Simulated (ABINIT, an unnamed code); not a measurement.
# Ba2SrWO6 (R-3): G0W0 on several meshes in ABINIT, part 2 of 2

How does the mesh move the gap of Ba2SrWO6 (R-3)?

ABINIT 10.8.3; PBEsol and many-body steps on it, plane waves. Known limits of the many-body steps: not at the basis limit; no spin-orbit coupling; coarse k mesh.

So far. Step 4 (2×2×2): The gap on the mesh goes from 2.84 eV to 4.50 eV, a correction of +1.66 eV. Step 5 (Empty states on the mesh, 4×4×4 mesh, 215 bands): On this mesh the gap is 2.840 eV.

## Step 7: 4×4×4

This step: G0W0 on PBEsol, plane waves, norm-conserving pseudopotentials.

Input file run.abi:

```
acell 3*1.0 Angstrom
rprim 
  3.108866162398 1.794904715713 4.968253647208
  -3.108866162398 1.794904715713 4.968253647208
  0.000000000000 -3.589809431492 4.968253647184
ntypat 4
znucl 56 38 74 8
natom 10
typat 1 1 2 3 4 4 4 4 4 4
xred 
  0.746828000000 0.746828000000 0.746828000000
  0.253172000000 0.253172000000 0.253172000000
  0.000000000000 0.000000000000 0.000000000000
  0.500000000000 0.500000000000 0.500000000000
  0.782256000000 0.285898000000 0.660721000000
  0.714102000000 0.339279000000 0.217744000000
  0.285898000000 0.660721000000 0.782256000000
  0.660721000000 0.782256000000 0.285898000000
  0.339279000000 0.217744000000 0.714102000000
  0.217744000000 0.714102000000 0.339279000000
pp_dirpath "pseudos"
pseudos "Ba.upf, Sr.upf, W.upf, O.upf"
ecut 36
ngkpt 4 4 4
nshiftk 1
shiftk 0 0 0
kptopt 1
chksymbreak 0
istwfk *1
occopt 1
irdwfk 1
optdriver 4
nband 197
gwcalctyp 0
ecutsigx 36
symsigma 1
nkptgw 2
kptgw 
  0.5000000000 0.5000000000 0.0000000000
  0.0000000000 0.0000000000 0.0000000000
bdgw 
  39 42
  38 43
ecuteps 5.2
irdscr 1
ppmodel 1
indata_prefix "in"
outdata_prefix "out"
tmpdata_prefix "tmp"
```

Run with:

```sh
> OMP_NUM_THREADS=1 mpirun -n 8 abinit run.abi > log
```

Numbers of over 12 decimals in the logs are rounded to 6 here.

The log of the run:

```text
.Version 10.8.3 of ABINIT. v10.8.2 released Aug 2026.

 Symmetries : space group R-3 (#148); Bravais hR (rhombohedral)
[... echo of the input left out ...]
== DATASET  1 ==================================================================
-   mpi_nproc: 8, omp_nthreads: 1 (-1 if OMP is not activated)

--- !DatasetInfo
iteration_state: {dtset: 1, }
dimensions: {natom: 10, nkpt: 14, mband: 197, nsppol: 1, nspinor: 1, nspden: 1, mpw: 11612, }
cutoff_energies: {ecut:  36.0, pawecutdg:  -1.0, }
electrons: {nelect:   8.00000000E+01, charge:   0.00000000E+00, occopt:   1.00000000E+00, tsmear:   1.00000000E-02, }

 SIGMA: Calculation of the GW corrections

 Based on a program developped by R.W. Godby, V. Olevano, G. Onida, and L. Reining.
 Incorporated in ABINIT by V. Olevano, G.-M. Rignanese, and M. Torrent.
.Using double precision arithmetic ; gwpc =  8

[... cell and pseudopotentials left out ...]
--------------------------------------------------------------------------------

 ==== K-mesh for the wavefunctions ====
 Number of points in the irreducible wedge :    14
[... list of points left out ...]
 Together with  6 symmetry operations and time-reversal symmetry
 yields    64 points in the full Brillouin Zone.

 ==== Q-mesh for screening function ====
 Number of points in the irreducible wedge :    14
[... list of points left out ...]
 Together with  6 symmetry operations and time-reversal symmetry
 yields    64 points in the full Brillouin Zone.

 vcoul_init : cutoff-mode = AUXILIARY_FUNCTION
 q-points for optical limit:   1
     1)      0.000010    0.000020    0.000030
 setmesh: FFT mesh size selected  =    64x   64x   64
          total number of points  =       262144

 Number of electrons calculated from density =   80.0000; Expected =   80.0000
[...]
number of omega for Sigma on real axis              0
 max omega for Sigma on real axis  [eV]           0.00
 zcut for avoiding poles [eV]                     0.10

 EPSILON^-1 parameters (SCR file):
 dimension of the eps^-1 matrix on file            621
 dimension of the eps^-1 matrix used               621
 number of plane-waves for wavefunctions         11581
 number of bands                                   197
 number of q-points in IBZ                          14
 number of frequencies                               2
 number of real frequencies                          1
 number of imag frequencies                          1

 matrix elements of self-energy operator (all in [eV])

 Perturbative Calculation

--- !SelfEnergy_ee
iteration_state: {dtset: 1, }
kpoint     : [   0.500,    0.500,    0.000, ]
spin       : 1
KS_gap     :    2.840
QP_gap     :    4.567
Delta_QP_KS:    1.727
data: !SigmaeeData |
     Band     E0 <VxcDFT>   SigX SigC(E0)      Z dSigC/dE  Sig(E)    E-E0       E
       39   4.911 -19.475 -24.597   4.771   0.773  -0.293 -19.746  -0.271   4.640
       40   5.291 -19.055 -24.136   4.814   0.765  -0.307 -19.260  -0.205   5.086
       41   8.131 -15.251  -9.903  -3.483   0.816  -0.225 -13.728   1.522   9.654
[...]
--- !SelfEnergy_ee
iteration_state: {dtset: 1, }
kpoint     : [   0.000,    0.000,    0.000, ]
spin       : 1
KS_gap     :    3.329
QP_gap     :    5.105
Delta_QP_KS:    1.777
data: !SigmaeeData |
     Band     E0 <VxcDFT>   SigX SigC(E0)      Z dSigC/dE  Sig(E)    E-E0       E
[...]
42   8.495 -16.220 -11.011  -3.238   0.809  -0.237 -14.627   1.593  10.087
       43   8.495 -16.220 -11.011  -3.238   0.809  -0.237 -14.627   1.593  10.087

== END DATASET(S) ==============================================================
================================================================================

 -outvars: echo values of variables after computation  --------
           etotal      0.0000000000E+00
            nband         197
             nkpt          14
          spgroup         148
 [... the other variables as echoed above ...]

 Calculation completed.
```

Numbers from this step:

| Property | Result |
| --- | --- |
| G0W0 gap on the points computed | 4.568 eV |
| starting gap on the mesh | 2.840 eV |
| k of the valence top | 0.5, 0.5, 0 |
| k of the conduction bottom | 0.5, 0.5, 0 |
| Z at the valence top | 0.765 |
| Z at the conduction bottom | 0.816 |
| least direct G0W0 gap on the computed points | 4.568 eV |

Against G0W0 in ABINIT (2×2×2 mesh, 197 bands, screening to 141.5 eV, Godby-Needs plasmon pole), the gap moves by +0.068 eV.

## Step 8: The runs together

| run | mesh | bands | screening cutoff (eV) | DFT gap (eV) | gap on the mesh (eV) | direct (eV) | ε∞ used |
| --- | --- | --- | --- | --- | --- | --- | --- |
| 2×2×2 | 2×2×2 | 197 | 141.5 | 2.840 | 4.500 | 4.500 | 4.53 |
| 4×4×4 | 4×4×4 | 197 | 141.5 | 2.840 | 4.568 | 4.568 | 4.23 |

## Step 9: Results

```json
{"2×2×2": "4.500 eV", "4×4×4": "4.568 eV", "known limits": "not at the basis limit; no spin-orbit coupling; coarse k mesh"}
```

In words: 4×4×4: +0.068 eV against 2×2×2. Bands and cutoff are finite, so the gap is not at the basis limit. The miss can reach some tenths of an eV and take either sign; the mesh is an error of its own. In the G0W0 runs levels were corrected at 2 k points alone, so a gap called «on the mesh» is the least over those, and an edge elsewhere would be missed. The 2×2×2 mesh is coarse for this cell, which bears on the long-range parts of exchange and screening. The many-body steps are scalar-relativistic: spin-orbit coupling is not in them.

[Paths, hosts, dates, memory and timing lines, banners, echoed tables and standing remarks are left out of the program output.]

[Logs are printed without paths, hosts, clocks, repeated set-up lines and the standing remarks that a program may print on its own settings, such as how far it seeks lower states.]

[Runs of the session that timed out or met a known fault of the program may be left out.]

[Hosts, paths, dates, database ids (printed as entryN), source tags and the programs' standing remarks are cut or masked in the printed files.]

[G0W0 gaps are taken among the corrected bands and points alone; a level outside them can change the order at an edge.]

[Where the unnamed code stands beside ABINIT at settings called matched, ABINIT's density can come from a denser mesh and the files from another edition; pairs whose starting gaps differed by over 0.03 eV were left out, so agreement reads better than it is.]
